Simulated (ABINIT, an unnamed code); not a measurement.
# Converging GW for GeSe (Pnma) in ABINIT, part 2 of 2

Wanted: a converged G0W0 gap of GeSe (Pnma), or an estimate of the limit.

ABINIT 10.8.3; PBE and many-body steps on it, plane waves. Known limits of the many-body steps: not at the basis limit; no spin-orbit coupling; coarse k mesh.

So far. Step 3 (Screening, 1×4×4 mesh, 106 bands, screening to 51.7 eV): Local fields lower ε∞ by 12 %. On a Γ-centred mesh this coarse the value itself is usually too large, while a short band sum pulls it down. Step 4 (106 bands, 51.7 eV): The gap on the mesh goes from 0.74 eV to 1.29 eV, a correction of +0.55 eV.

The database entry behind the starting cell differs from later determinations by our own check (about 0.3 % short), so it need not match the best structure at ambient conditions.

### 6. 138 bands, 98 eV

This step: G0W0 on PBE, plane waves, norm-conserving pseudopotentials.

File run.abi:

```
acell 3*1.0 Angstrom
rprim 
  10.790000000000 0.000000000000 0.000000000000
  0.000000000000 3.820000000000 0.000000000000
  0.000000000000 0.000000000000 4.380000000000
ntypat 2
znucl 32 34
natom 8
typat 1 1 1 1 2 2 2 2
xred 
  0.121000000000 0.750000000000 0.894000000000
  0.621000000000 0.750000000000 0.606000000000
  0.379000000000 0.250000000000 0.394000000000
  0.879000000000 0.250000000000 0.106000000000
  0.852000000000 0.750000000000 0.497000000000
  0.352000000000 0.750000000000 0.003000000000
  0.648000000000 0.250000000000 0.997000000000
  0.148000000000 0.250000000000 0.503000000000
pp_dirpath "pseudos"
pseudos "Ge.upf, Se.upf"
ecut 56
ngkpt 1 4 4
nshiftk 1
shiftk 0 0 0
kptopt 1
chksymbreak 0
istwfk *1
occopt 1
irdwfk 1
optdriver 4
nband 138
gwcalctyp 0
ecutsigx 56
symsigma 1
nkptgw 1
kptgw 
  0.0000000000 0.0000000000 0.0000000000
bdgw 
  91 94
ecuteps 3.6
irdscr 1
ppmodel 1
indata_prefix "in"
outdata_prefix "out"
tmpdata_prefix "tmp"
```

Launch:

```sh
$ OMP_NUM_THREADS=1 mpirun -n 4 abinit run.abi > log
```

Numbers of over 12 decimals in the logs are rounded to 6 here.

Output:

```text
.Version 10.8.3 of ABINIT. v10.8.2 released Aug 2026.

 Symmetries : space group Pn m a (# 62); Bravais oP (primitive ortho.)
[... echo of the input left out ...]
== DATASET  1 ==================================================================
-   mpi_nproc: 4, omp_nthreads: 1 (-1 if OMP is not activated)

--- !DatasetInfo
iteration_state: {dtset: 1, }
dimensions: {natom: 8, nkpt: 9, mband: 138, nsppol: 1, nspinor: 1, nspden: 1, mpw: 24448, }
cutoff_energies: {ecut:  56.0, pawecutdg:  -1.0, }
electrons: {nelect:   1.84000000E+02, charge:   0.00000000E+00, occopt:   1.00000000E+00, tsmear:   1.00000000E-02, }

 SIGMA: Calculation of the GW corrections

 Based on a program developped by R.W. Godby, V. Olevano, G. Onida, and L. Reining.
 Incorporated in ABINIT by V. Olevano, G.-M. Rignanese, and M. Torrent.
.Using double precision arithmetic ; gwpc =  8

[... cell and pseudopotentials left out ...]
--------------------------------------------------------------------------------

 ==== K-mesh for the wavefunctions ====
 Number of points in the irreducible wedge :     9
[... list of points left out ...]
 Together with  8 symmetry operations and time-reversal symmetry
 yields    16 points in the full Brillouin Zone.

 ==== Q-mesh for screening function ====
 Number of points in the irreducible wedge :     9
[... list of points left out ...]
 Together with  8 symmetry operations and time-reversal symmetry
 yields    16 points in the full Brillouin Zone.

 vcoul_init : cutoff-mode = AUXILIARY_FUNCTION
 q-points for optical limit:   1
     1)      0.000010    0.000020    0.000030
 setmesh: FFT mesh size selected  =   144x   50x   60
          total number of points  =       432000

 Number of electrons calculated from density =  184.0000; Expected =  184.0000
[...]
number of k-points in IBZ                           9
 number of q-points in IBZ                           9
 number of symmetry operations                       8
 number of k-points in BZ                           16
 number of q-points in BZ                           16
 number of frequencies for dSigma/dE                 9
 frequency step for dSigma/dE [eV]                0.25
 number of omega for Sigma on real axis              0
 max omega for Sigma on real axis  [eV]           0.00
 zcut for avoiding poles [eV]                     0.10

 EPSILON^-1 parameters (SCR file):
 dimension of the eps^-1 matrix on file            397
 dimension of the eps^-1 matrix used               397
 number of plane-waves for wavefunctions         24355
 number of bands                                   138
 number of q-points in IBZ                           9
 number of frequencies                               2
 number of real frequencies                          1
 number of imag frequencies                          1

 matrix elements of self-energy operator (all in [eV])

 Perturbative Calculation

--- !SelfEnergy_ee
iteration_state: {dtset: 1, }
kpoint     : [   0.000,    0.000,    0.000, ]
spin       : 1
KS_gap     :    0.738
QP_gap     :    1.078
Delta_QP_KS:    0.341
data: !SigmaeeData |
     Band     E0 <VxcDFT>   SigX SigC(E0)      Z dSigC/dE  Sig(E)    E-E0       E
       91   5.337 -13.588 -15.521   2.463   0.787  -0.270 -13.171   0.418   5.754
       92   6.069 -14.202 -15.764   2.264   0.791  -0.264 -13.646   0.556   6.625
       93   6.807 -11.481  -7.562  -2.797   0.799  -0.252 -10.584   0.897   7.703
       94   8.824 -11.341  -7.325  -2.829   0.805  -0.243 -10.385   0.956   9.780

== END DATASET(S) ==============================================================
================================================================================

 -outvars: echo values of variables after computation  --------
           etotal      0.0000000000E+00
            nband         138
             nkpt           9
          spgroup          62
 [... the other variables as echoed above ...]

 Calculation completed.
```

Numbers from this step:

- G0W0 gap on the points computed: 1.078 eV
- starting gap on the mesh: 0.7380 eV
- k of the valence top: 0, 0, 0
- k of the conduction bottom: 0, 0, 0
- Z at the valence top: 0.791
- Z at the conduction bottom: 0.799
- least direct G0W0 gap on the computed points: 1.078 eV

Against G0W0 in ABINIT (1×4×4 mesh, 106 bands, screening to 51.7 eV, Godby-Needs plasmon pole), the gap moves by −0.212 eV.

### 7. Screening, 1×4×4 mesh, 205 bands, screening to 149.7 eV

This step: RPA screening on PBE, plane waves, norm-conserving pseudopotentials.

Edit run.abi of step 6 so:

```diff
@@ -29,15 +29,8 @@
 irdwfk 1
-optdriver 4
-nband 138
-gwcalctyp 0
-ecutsigx 56
-symsigma 1
-nkptgw 1
-kptgw 
-  0.0000000000 0.0000000000 0.0000000000
-bdgw 
-  91 94
-ecuteps 3.6
-irdscr 1
-ppmodel 1
+optdriver 3
+nband 205
+ecuteps 5.5
+inclvkb 2
+awtr 1
+symchi 1
 indata_prefix "in"
@@ -45 +38,2 @@
 tmpdata_prefix "tmp"
+gwmem 10
```

Output:

```text
.Version 10.8.3 of ABINIT. v10.8.2 released Aug 2026.

 Symmetries : space group Pn m a (# 62); Bravais oP (primitive ortho.)
[... echo of the input left out ...]
== DATASET  1 ==================================================================
-   mpi_nproc: 4, omp_nthreads: 1 (-1 if OMP is not activated)

--- !DatasetInfo
iteration_state: {dtset: 1, }
dimensions: {natom: 8, nkpt: 9, mband: 205, nsppol: 1, nspinor: 1, nspden: 1, mpw: 24448, }
cutoff_energies: {ecut:  56.0, pawecutdg:  -1.0, }
[...]
--------------------------------------------------------------------------------
[... chi0 elements left out ...]
 For q-point:  0.000010 0.000020 0.000030
  dielectric constant =  14.0540
  dielectric constant without local fields =  16.2162

  Average fulfillment of the sum rule on Im[epsilon] for q-point    1 :     22.78  [%]
[... wings left out ...]
  q-point number  2        q = ( 0.000000, 0.250000, 0.000000) [r.l.u.]
--------------------------------------------------------------------------------
[... chi0 elements left out ...]
  Average fulfillment of the sum rule on Im[epsilon] for q-point    2 :     23.81  [%]

 [... 7 further q-points ...]
```

This step gave:

| Item | Value |
| --- | --- |
| ε∞ with local fields, on this mesh, along the program's q direction | 14.05 |
| the same without local fields | 16.22 |
| plasma frequency | 37.49 eV |
| plane waves in the screening matrix | 763 |

### 8. 205 bands, 149.7 eV

This step: G0W0 on PBE, plane waves, norm-conserving pseudopotentials.

Edit run.abi of step 7 so:

```diff
@@ -29,8 +29,15 @@
 irdwfk 1
-optdriver 3
+optdriver 4
 nband 205
+gwcalctyp 0
+ecutsigx 56
+symsigma 1
+nkptgw 1
+kptgw 
+  0.0000000000 0.0000000000 0.0000000000
+bdgw 
+  91 94
 ecuteps 5.5
-inclvkb 2
-awtr 1
-symchi 1
+irdscr 1
+ppmodel 1
 indata_prefix "in"
```

Output:

```text
.Version 10.8.3 of ABINIT. v10.8.2 released Aug 2026.

 Symmetries : space group Pn m a (# 62); Bravais oP (primitive ortho.)
[... echo of the input left out ...]
== DATASET  1 ==================================================================
-   mpi_nproc: 4, omp_nthreads: 1 (-1 if OMP is not activated)

--- !DatasetInfo
iteration_state: {dtset: 1, }
dimensions: {natom: 8, nkpt: 9, mband: 205, nsppol: 1, nspinor: 1, nspden: 1, mpw: 24448, }
cutoff_energies: {ecut:  56.0, pawecutdg:  -1.0, }
[...]
92   6.069 -14.202 -15.764   1.704   0.788  -0.268 -14.089   0.113   6.181
       93   6.807 -11.481  -7.562  -3.368   0.796  -0.256 -11.042   0.438   7.245
       94   8.824 -11.341  -7.325  -3.456   0.800  -0.250 -10.893   0.448   9.273

== END DATASET(S) ==============================================================
================================================================================

 -outvars: echo values of variables after computation  --------
           etotal      0.0000000000E+00
            nband         205
             nkpt           9
          spgroup          62
 [... the other variables as echoed above ...]

 Calculation completed.
```

Numbers from this step:

```yaml
g0w0_gap_on_the_points_computed: 1.064 eV
starting_gap_on_the_mesh: 0.7380 eV
k_of_the_valence_top: 0, 0, 0
k_of_the_conduction_bottom: 0, 0, 0
least_direct_g0w0_gap_on_the_computed_points: 1.064 eV
```

Against G0W0 in ABINIT (1×4×4 mesh, 138 bands, screening to 98 eV, Godby-Needs plasmon pole), the gap moves by −0.014 eV.

### 9. The runs together

```
                run   mesh  bands  screening cutoff (eV)  DFT gap (eV)  gap on the mesh (eV)  direct (eV)  ε∞ used
 106 bands, 51.7 eV  1×4×4    106                   51.7         0.738                 1.290        1.290    13.82
   138 bands, 98 eV  1×4×4    138                     98         0.738                 1.078        1.078    13.97
205 bands, 149.7 eV  1×4×4    205                  149.7         0.738                 1.064        1.064    14.05
```

### 10. Results

- 106 bands, 51.7 eV: 1.290 eV
- 138 bands, 98 eV: 1.078 eV
- 205 bands, 149.7 eV: 1.064 eV
- known limits: not at the basis limit; no spin-orbit coupling; coarse k mesh

From the first rung to the last the gap moves by −0.23 eV. In the G0W0 runs levels were corrected at 1 k point alone, so a gap called «on the mesh» is the least over those, and an edge elsewhere would be missed. A denser mesh or path gives a starting gap of 0.64 eV: the GW mesh misses a band edge, so its gaps are not the fundamental one. The 1×4×4 mesh is coarse for this cell, which bears on the long-range parts of exchange and screening. The many-body steps are scalar-relativistic: spin-orbit coupling is not in them.

[Paths, hosts, dates, memory and timing lines, banners, echoed tables and standing remarks are left out of the program output.]

[Logs are printed without paths, hosts, clocks, repeated set-up lines and the standing remarks that a program may print on its own settings, such as how far it seeks lower states.]

[Runs of the session that timed out or met a known fault of the program may be left out.]

[Hosts, paths, dates, database ids (printed as entryN), source tags and the programs' standing remarks are cut or masked in the printed files.]

[G0W0 gaps are taken among the corrected bands and points alone; a level outside them can change the order at an edge.]

[Where the unnamed code stands beside ABINIT at settings called matched, ABINIT's density can come from a denser mesh and the files from another edition; pairs whose starting gaps differed by over 0.03 eV were left out, so agreement reads better than it is.]
